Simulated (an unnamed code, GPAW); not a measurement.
# Ca3TiS (model structure): optical spectrum from first principles

Aim: the dielectric function of Ca3TiS (model structure), and the optical constants that follow from it. The structure is a model built here, which may or may not match a known phase. It was built so: All O replaced by S and Sn replaced by Ti in the Pm-3m structure of Ca3SnO. The cell is first relaxed with the unnamed code.

Calculated with GPAW 26.7.0; DFT, PBE, plane-wave PAW (GPAW data sets), scalar-relativistic, RPA, optical limit.

**1. The starting structure**

The structure is cubic, space group Pm-3m (No. 221). Conventional cell: a = 5.190 Å, b = 5.190 Å, c = 5.190 Å, α = 90.00°, β = 90.00°, γ = 90.00°. Ti has 12 Ca at 3.67 Å nearest. Ca has 2 S at 2.60 Å nearest. Nearest to S lie 6 Ca at 2.60 Å. All O replaced by S and Sn replaced by Ti in the Pm-3m structure of Ca3SnO. Farther neighbours and most contacts between anions are not listed.

**2. Relaxation**

The structure was built or cut out here, so it is relaxed before any spectrum is computed.

This step: DFT, PBE, plane-wave PAW, default files, scalar-relativistic, relaxation (unnamed code).

Contents of input.yaml:

```yaml
crystal:
  lattice:
    - [5.19012005, 0.0, 0.0]
    - [0.0, 5.19012005, 0.0]
    - [0.0, 0.0, 5.19012005]
  atoms:
    - { symbol: Ti, position: [0.0, 0.0, 0.0] }
    - { symbol: Ca, position: [0.5, 0.5, 0.0] }
    - { symbol: Ca, position: [0.5, 0.0, 0.5] }
    - { symbol: Ca, position: [0.0, 0.5, 0.5] }
    - { symbol: S, position: [0.5, 0.5, 0.5] }
kpoints:
  mp_grid: { grid: [5, 5, 5] }
scf:
  occupations: { method: fermi_dirac, width: 0.05 }
hamiltonian:
  xc: pbe
output:
  forces: true
  stress: true
  write_density: true
  write_potential: true
  elf: true
  volumetric_format: npy
relax:
  f_tol: 0.02
  max_steps: 50
  cell: {}
```

Started as:

```sh
dft run input.yaml --threads 1 --pin off --max-ram 4096MiB --backend cpu --events-out ev --progress --plain --runs-dir out
```

Numbers of over 12 decimals in the logs are rounded to 6 here.

Output:

```text
Engine: dft, aarch64-unknown-linux-gnu
Pseudopotentials: kind: paw
Pseudopotential: Ti, paw, valence charge 12, recommended cutoff 420 eV (normal), Ti.paw
Pseudopotential: Ca, paw, valence charge 10, recommended cutoff 420 eV (normal), Ca.paw
Pseudopotential: S, paw, valence charge 6, recommended cutoff 420 eV (normal), S.paw
Functional definition: PBE
  parameter kappa = 0.804
  parameter beta = 0.066725
  exchange = pbe_x(kappa = kappa, mu = beta*pi^2/3)
  correlation = pbe_c(beta = beta)
Crystal: 5 atoms, lattice volume = 139.808 Å³
Basis set: ecut = 420 eV, 2777 PW (Γ), exchange–correlation on 72×72×72 points (8 copies of the dense FFT grid, shifted against one another)
Bands: 29, of which v1, the nominal top of the filled ones, is band 24 counted from 1 (23 counted from 0)
Symmetry: 48 space group operations
Space group: Pm-3m (ITA 221), of the structure as read, at distance tolerance 5.2e-5 Å
k-points: 10 of 125
Non-local potential: Ti, projectors of the file, l = 0: 3, l = 1: 2, l = 2: 3, l = 3: 1
Non-local potential: Ca, projectors of the file, l = 0: 3, l = 1: 2, l = 2: 2
Non-local potential: S, projectors of the file, l = 0: 2, l = 1: 2, l = 2: 2
PAW form: soft (Blöchl's): semilocal exchange-correlation on the pseudo side does not see the compensation charge
PAW one-centre angular grid: Ti, 590 points (default); XC on 64 Gauss nodes
PAW one-centre angular grid: Ca, 110 points (default); XC on 64 Gauss nodes
PAW one-centre angular grid: S, 110 points (default); XC on 64 Gauss nodes
Initial density: superposition of atomic densities (neutral atoms: chi_scale 0, normalization atom), corrected by the library's trained network
Initial wavefunctions: pseudopotential atomic-orbital guess
Functional: x = pbe(κ = 0.804, μ = 0.219515), c = pbe(β = 0.066725)
SCF iter   1: F=—  HF=-8853.130368 eV  |F-HF|=—  |Δ(HF+E_count)|=         —  Δρ=9.98e-3  dr2=1.66e-1  ethr=1.77e-3  ⟨swp⟩=7.2  Hψ=1473  notcnv=0
preconditioner: auto → Kerker (q_TF=auto, 2.283 Å⁻¹)  [metal: Δε(μ)=0.029 eV  Ē_g=2.897 eV  σ=0.050 eV  W_gap=0.14  n_scr=26 (ndim 8)  ℏωp=11.8 eV  f_vac=0.000  D(μ)=16.87/eV (n_scr^D=250)]
SCF iter   2: F=—  HF=-8853.120903 eV  |F-HF|=—  |Δ(HF+E_count)|=   9.47e-3  Δρ=5.41e-3  dr2=4.78e-2  ethr=3.46e-4  ⟨swp⟩=1.5  Hψ=377  notcnv=0
SCF iter   3: F=—  HF=-8853.117318 eV  |F-HF|=—  |Δ(HF+E_count)|=   3.58e-3  Δρ=1.30e-3  dr2=5.84e-3  ethr=9.96e-5  ⟨swp⟩=2.0  Hψ=357  notcnv=0
SCF iter   4: F=—  HF=-8853.116152 eV  |F-HF|=—  |Δ(HF+E_count)|=   1.17e-3  Δρ=4.31e-4  dr2=4.03e-4  ethr=1.22e-5  ⟨swp⟩=2.0  Hψ=367  notcnv=0
SCF iter   5: F=—  HF=-8853.116062 eV  |F-HF|=—  |Δ(HF+E_count)|=   9.00e-5  Δρ=1.72e-4  dr2=3.53e-5  ethr=8.41e-7  ⟨swp⟩=2.0  Hψ=352  notcnv=0
SCF iter   6: F=—  HF=-8853.115833 eV  |F-HF|=—  |Δ(HF+E_count)|=   2.29e-4  Δρ=3.26e-5  dr2=3.81e-6  ethr=7.36e-8  ⟨swp⟩=2.2  Hψ=420  notcnv=0
SCF iter   7: F=—  HF=-8853.115833 eV  |F-HF|=—  |Δ(HF+E_count)|=   1.87e-7  Δρ=1.06e-5  dr2=2.03e-7  ethr=7.94e-9  ⟨swp⟩=2.0  Hψ=365  notcnv=0
SCF iter   8: F=-8853.115833 eV  HF=-8853.115833 eV  |F-HF|=6.01e-9  |Δ(HF+E_count)|=   2.05e-8  Δρ=3.43e-6  dr2=2.08e-8  ethr=2.08e-10  ⟨swp⟩=8.2  Hψ=1689  notcnv=0
SCF 1 converged in 8 iterations: F = -8853.115833 eV  dr2 = 2.08e-8
  greatest PAW one-centre occupation: 0.999 electrons in one spin orbital (limit 2), on the Ti atom at site 0 (counted from 0), in its partial waves of l = 0
relax step   1: F+E_penalty+E_count = -8853.11583293 eV  Δ(F+E_penalty+E_count) = +0.000e0 eV  max|allowed force component| = 2.609e-29 eV/Å  Δτ_max = 0.0000 Å  P = +5.220 GPa  Ω = 139.808 Å³  (8 SCF iters, dr2 threshold 1.00e-7 eV, accepted)
Crystal: 5 atoms, lattice volume = 157.355 Å³
Basis set: ecut = 420 eV, 3071 PW (Γ), exchange–correlation on 72×72×72 points (8 copies of the dense FFT grid, shifted against one another)
Initial density: handed on by an earlier stage of this run
Initial wavefunctions: those handed on with the density
iter 1 solved again at ethr=1.90e-3 eV; its pass at ethr=3.10e-3 eV (dr2=9.11e-1 eV) is discarded
SCF iter   1: F=—  HF=-8853.440089 eV  |F-HF|=—  |Δ(HF+E_count)|=         —  Δρ=1.61e-2  dr2=9.38e-1  ethr=1.90e-3  ⟨swp⟩=1.0  Hψ=1584  notcnv=0
preconditioner: auto → Kerker (q_TF=auto, 2.238 Å⁻¹)  [metal: Δε(μ)=0.021 eV  Ē_g=2.743 eV  σ=0.050 eV  W_gap=0.10  n_scr=26 (ndim 8)  ℏωp=11.1 eV  f_vac=0.000  D(μ)=20.22/eV (n_scr^D=304)]
SCF iter   2: F=—  HF=-8853.393163 eV  |F-HF|=—  |Δ(HF+E_count)|=   4.69e-2  Δρ=6.50e-3  dr2=1.80e-1  ethr=1.90e-3  ⟨swp⟩=2.0  Hψ=322  notcnv=0
SCF iter   3: F=—  HF=-8853.380812 eV  |F-HF|=—  |Δ(HF+E_count)|=   1.24e-2  Δρ=9.67e-4  dr2=5.25e-3  ethr=3.75e-4  ⟨swp⟩=2.0  Hψ=352  notcnv=0
SCF iter   4: F=—  HF=-8853.380352 eV  |F-HF|=—  |Δ(HF+E_count)|=   4.60e-4  Δρ=5.37e-4  dr2=9.01e-4  ethr=1.09e-5  ⟨swp⟩=2.0  Hψ=341  notcnv=0
SCF iter   5: F=—  HF=-8853.380280 eV  |F-HF|=—  |Δ(HF+E_count)|=   7.20e-5  Δρ=7.69e-5  dr2=2.46e-5  ethr=1.88e-6  ⟨swp⟩=2.0  Hψ=332  notcnv=0
SCF iter   6: F=—  HF=-8853.380053 eV  |F-HF|=—  |Δ(HF+E_count)|=   2.27e-4  Δρ=2.24e-5  dr2=1.01e-6  ethr=5.12e-8  ⟨swp⟩=2.2  Hψ=489  notcnv=0
SCF iter   7: F=-8853.380053 eV  HF=-8853.380053 eV  |F-HF|=6.08e-8  |Δ(HF+E_count)|=   2.81e-7  Δρ=4.94e-6  dr2=1.14e-7  ethr=1.04e-9  ⟨swp⟩=9.0  Hψ=1944  notcnv=0
SCF 2 converged in 7 iterations: F = -8853.380053 eV  dr2 = 1.14e-7
relax step   2: F+E_penalty+E_count = -8853.38005308 eV  Δ(F+E_penalty+E_count) = -2.642e-1 eV  max|allowed force component| = 2.209e-30 eV/Å  Δτ_max = 0.0000 Å  P = +0.082 GPa  Ω = 157.355 Å³  energy of the carried Pulay correction = -6.568e-4 eV  (7 SCF iters, dr2 threshold 5.00e-7 eV, accepted)
Crystal: 5 atoms, lattice volume = 157.668 Å³
iter 1 solved again at ethr=3.73e-7 eV; its pass at ethr=3.10e-3 eV (dr2=1.79e-4 eV) is discarded
SCF iter   1: F=—  HF=-8853.380370 eV  |F-HF|=—  |Δ(HF+E_count)|=         —  Δρ=2.41e-4  dr2=2.16e-4  ethr=3.73e-7  ⟨swp⟩=2.3  Hψ=1476  notcnv=0
preconditioner: auto → Kerker (q_TF=auto, 2.238 Å⁻¹)  [metal: Δε(μ)=0.020 eV  Ē_g=2.837 eV  σ=0.050 eV  W_gap=0.10  n_scr=26 (ndim 8)  ℏωp=11.1 eV  f_vac=0.000  D(μ)=18.21/eV (n_scr^D=250)]
SCF iter   2: F=—  HF=-8853.380357 eV  |F-HF|=—  |Δ(HF+E_count)|=   1.27e-5  Δρ=8.00e-5  dr2=2.93e-5  ethr=3.73e-7  ⟨swp⟩=2.0  Hψ=312  notcnv=0
SCF iter   3: F=—  HF=-8853.380131 eV  |F-HF|=—  |Δ(HF+E_count)|=   2.26e-4  Δρ=1.76e-5  dr2=9.23e-7  ethr=6.10e-8  ⟨swp⟩=2.0  Hψ=360  notcnv=0
SCF iter   4: F=—  HF=-8853.380134 eV  |F-HF|=—  |Δ(HF+E_count)|=   2.66e-6  Δρ=4.81e-6  dr2=7.98e-8  ethr=1.92e-9  ⟨swp⟩=2.1  Hψ=371  notcnv=0
iter 5 did not close the SCF: its close was put off for the readings that it lacked (scf_convergence_deferred on its scf_iter line)
SCF iter   5: F=-8853.380134 eV  HF=-8853.380134 eV  |F-HF|=2.29e-9  |Δ(HF+E_count)|=   7.63e-9  Δρ=1.34e-6  dr2=6.03e-9  ethr=1.66e-10  ⟨swp⟩=3.1  Hψ=542  notcnv=0
SCF iter   6: F=-8853.380134 eV  HF=-8853.380134 eV  |F-HF|=4.73e-11  |Δ(HF+E_count)|=  3.78e-10  Δρ=4.82e-7  dr2=4.87e-10  ethr=1.26e-11  ⟨swp⟩=5.5  Hψ=1591  notcnv=0
SCF 3 converged in 6 iterations: F = -8853.380134 eV  dr2 = 4.87e-10
relax step   3: F+E_penalty+E_count = -8853.38013356 eV  Δ(F+E_penalty+E_count) = -8.048e-5 eV  max|allowed force component| = 8.454e-30 eV/Å  Δτ_max = 0.0000 Å  P = +0.012 GPa  Ω = 157.668 Å³  energy of the carried Pulay correction = -6.679e-4 eV  (6 SCF iters, dr2 threshold 1.66e-8 eV, accepted)
Basis set: ecut = 420 eV, 3071 PW (Γ), exchange–correlation on 80×80×80 points (8 copies of the dense FFT grid, shifted against one another)
Initial wavefunctions: pseudopotential atomic-orbital guess (no wavefunctions were taken with the density)
iter 1 solved again at ethr=3.33e-6 eV; its pass at ethr=3.10e-3 eV (dr2=1.60e-3 eV) is discarded
SCF iter   1: F=—  HF=-8853.380699 eV  |F-HF|=—  |Δ(HF+E_count)|=         —  Δρ=1.87e-4  dr2=3.03e-6  ethr=3.33e-6  ⟨swp⟩=2.8  Hψ=1954  notcnv=0
eigensolver tolerance schedule: the retry pair's looser diagonalisation over-reported the residual by 526.17 of it (diagonalisation noise at 1.30 of the residual, at the tolerance the schedule requests for it); recorded, not acted on — ethr = c·dr2/N_el stays at c = 1.0e-1
preconditioner: auto → Kerker (q_TF=auto, 2.238 Å⁻¹)  [metal: Δε(μ)=0.021 eV  Ē_g=2.839 eV  σ=0.050 eV  W_gap=0.10  n_scr=26 (ndim 8)  ℏωp=11.1 eV  f_vac=0.000  D(μ)=18.19/eV (n_scr^D=250)]
SCF iter   2: F=—  HF=-8853.380989 eV  |F-HF|=—  |Δ(HF+E_count)|=   2.90e-4  Δρ=9.52e-5  dr2=8.57e-7  ethr=6.31e-9  ⟨swp⟩=2.4  Hψ=546  notcnv=0
SCF iter   3: F=—  HF=-8853.381074 eV  |F-HF|=—  |Δ(HF+E_count)|=   8.50e-5  Δρ=1.62e-5  dr2=3.67e-8  ethr=1.79e-9  ⟨swp⟩=2.2  Hψ=534  notcnv=0
SCF iter   4: F=—  HF=-8853.381077 eV  |F-HF|=—  |Δ(HF+E_count)|=   2.35e-6  Δρ=6.16e-7  dr2=1.07e-9  ethr=7.64e-11  ⟨swp⟩=2.6  Hψ=469  notcnv=0
SCF iter   5: F=—  HF=-8853.381077 eV  |F-HF|=—  |Δ(HF+E_count)|=  4.91e-11  Δρ=1.87e-7  dr2=1.68e-10  ethr=2.22e-12  ⟨swp⟩=1.9  Hψ=314  notcnv=0
SCF iter   6: F=-8853.381077 eV  HF=-8853.381077 eV  |F-HF|=5.46e-12  |Δ(HF+E_count)|=  1.46e-11  Δρ=5.03e-8  dr2=1.21e-11  ethr=1.00e-12  ⟨swp⟩=6.0  Hψ=1274  notcnv=0
SCF 4 converged in 6 iterations: F = -8853.381077 eV  dr2 = 1.21e-11
relax step   4: F+E_penalty+E_count = -8853.38107654 eV  Δ(F+E_penalty+E_count) = -9.430e-4 eV  max|allowed force component| = 4.207e-30 eV/Å  Δτ_max = 0.0000 Å  P = +0.022 GPa  Ω = 157.668 Å³  stress off target by 2.19e-2 GPa  SCF on the basis re-selected at this cell (its energy is not comparable with the rows above)  (6 SCF iters)
basis re-selected at this cell: Δ(F+E_penalty+E_count) = -9.430e-4 eV, ΔP = +0.010 GPa vs the last step (what re-selecting the basis moved, of the pressure what is left beyond the Pulay correction that the steps carried, after the strain that the cell walked since its last selection, with what the two solves' SCF thresholds leave and, on support functions, any second-order correction that the steps lacked; it is no measure of the basis error at this ecutwfc). The dense FFT grid was sized anew with the basis: this SCF ran on 40×40×40 points, the steps before it on 36×36×36, so part of this shift can come from that change (see relax.cell in the input reference). [rest of the remark cut]
SCF converged after 6 iterations
Free energy (F): -8853.381077 eV
Harris-Foulkes:  -8853.381077 eV  (|F-HF|=5.46e-12)
Internal energy: -8853.241347 eV  (E = F + TS)
E sigma→0 (E₀):  -8853.311212 eV
Entropy (-TS):   -0.139730 eV (-27.946 meV/atom)
Fermi energy:    6.244838 eV
--- Per-component energies (eV) ---
  E_band       = -730.356660
  E_kinetic    = 1208.532574
  E_local      = -3771.664500  (includes V_loc(G=0)·N_el)
  E_nonlocal   = 230.836657
  E_hartree    = 1345.018586
  E_xc         = -602.586282
  E_vxc        = -717.885570  (∫ρ·V_xc dr)
  E_paw        = -4223.640686  (= ΣΔE_a)
  E_vpaw       = -370.213064  (= ΣTr[D̂ρ^β])
  E_aug_tail   = 0.000109  (compensation charges beyond the density's cutoff)
  E_ewald      = -3039.737805
  E_smearing   = -0.139730  (= −TS)
  E_closure    = 0.000000  (closes the sum)
  Σ components = -8853.381077   (vs F -8853.381077, Δ=0.00e0)
--- Forces (eV/Å), atoms counted from 1 ---
  atom   1  Ti    -0.00000000    -0.00000000     0.00000000
  atom   2  Ca    -0.00000000    -0.00000000     0.00000000
  atom   3  Ca     0.00000000     0.00000000     0.00000000
  atom   4  Ca     0.00000000     0.00000000    -0.00000000
  atom   5  S      0.00000000     0.00000000     0.00000000
  max |Σ_I F_I| component: 1.55e-29 eV/Å
--- Stress (GPa, compression-positive) ---
        0.021874      -0.000000      -0.000000
       -0.000000       0.021874       0.000000
       -0.000000       0.000000       0.021874
  P = ⅓ Tr σ = 0.0219 GPa (0.219 kbar)
--- Band table (eV; the first three rows and the last of 10) ---
  k-point 0: bands = [... 20 lower, 2.8700, 5.6207, 5.6207, 6.1413, 6.1413, 6.1413, 7.6196, 7.6196, ... 1 higher]
  k-point 1: bands = [... 20 lower, 3.2522, 5.6138, 5.7396, 6.2238, 6.2394, 6.2394, 7.3585, 7.3585, ... 1 higher]
  k-point 2: bands = [... 20 lower, 3.9386, 5.0790, 5.9552, 6.3950, 6.4773, 6.4773, 6.7790, 6.9542, ... 1 higher]
  k-point 9: bands = [... 20 lower, 4.7295, 5.9813, 6.0458, 6.0458, 6.1864, 6.1864, 6.3569, 6.8165, ... 1 higher]
--- Relaxed structure (3 steps of the walk, 3 accepted, 1 SCFs on fresh bases) ---
  F+E_penalty+E_count = -8853.38107654 eV   max|allowed force component| = 4.207e-30 eV/Å   (the final SCF, on the basis selected at the relaxed cell)
  cell:  # Å, volume = 157.6684 Å³
    - [5.402336, 0, 0]
    - [0, 5.402336, 0]
    - [0, 0, 5.402336]
  atoms:
    - { symbol: Ti, position: [0, 0, 0] }
    - { symbol: Ca, position: [0.5, 0.5, 0] }
    - { symbol: Ca, position: [0.5, 0, 0.5] }
    - { symbol: Ca, position: [0, 0.5, 0.5] }
    - { symbol: S, position: [0.5, 0.5, 0.5] }
```

Run time: 9.5 s. Hardware: 1 thread of Arm Neoverse V2, shared host; peak memory 0.4 GiB.

The steps of the relaxation:

| step | energy less that of the first step (eV) | largest force component (eV/Å) | pressure (GPa) | volume (Å³) |
| --- | --- | --- | --- | --- |
| 1 | 0.0000 | 0.0000 | 5.22 | 139.81 |
| 2 | -0.2642 | 0.0000 | 0.08 | 157.35 |
| 3 | -0.2643 | 0.0000 | 0.01 | 157.67 |
| 4* | -0.2652 | 0.0000 | 0.02 | 157.67 |

Relaxation steps marked * repeat the geometry before them on a plane-wave basis chosen anew for their cell, so energy and pressure can jump there.

Forces are held to the 48 operations that the run works with; a distortion that breaks them can't arise in this run.

| conventional cell, symmetrised | before | after | change |
| --- | --- | --- | --- |
| a (Å) | 5.190 | 5.402 | +4.1 % |
| b (Å) | 5.190 | 5.402 | +4.1 % |
| c (Å) | 5.190 | 5.402 | +4.1 % |
| volume (Å³/atom) | 27.96 | 31.53 | +12.8 % |

Final coordinates:

```cif
data_structure
_symmetry_space_group_name_H-M 'P 1'
_symmetry_Int_Tables_number 1
_cell_length_a 5.4023
_cell_length_b 5.4023
_cell_length_c 5.4023
_cell_angle_alpha 90.000
_cell_angle_beta 90.000
_cell_angle_gamma 90.000
_cell_volume 157.67
loop_
_atom_site_label
_atom_site_type_symbol
_atom_site_fract_x
_atom_site_fract_y
_atom_site_fract_z
_atom_site_occupancy
Ti1 Ti 0.00000 0.00000 0.00000 1
Ca2 Ca 0.50000 0.50000 0.00000 1
Ca3 Ca 0.50000 0.00000 0.50000 1
Ca4 Ca 0.00000 0.50000 0.50000 1
S5 S 0.50000 0.50000 0.50000 1
```

The relaxation ends with a pressure of 0.02 GPa.

(Continued in part 2 of 3.)

[Machine, clock and banner lines and Python warnings are left out of the logs.]

[Logs are printed without paths, hosts, clocks, repeated set-up lines and the standing remarks that a program may print on its own settings, such as how far it seeks lower states.]

[Hosts, paths, dates, database ids (printed as entryN), source tags and the programs' standing remarks are cut or masked in the printed files.]
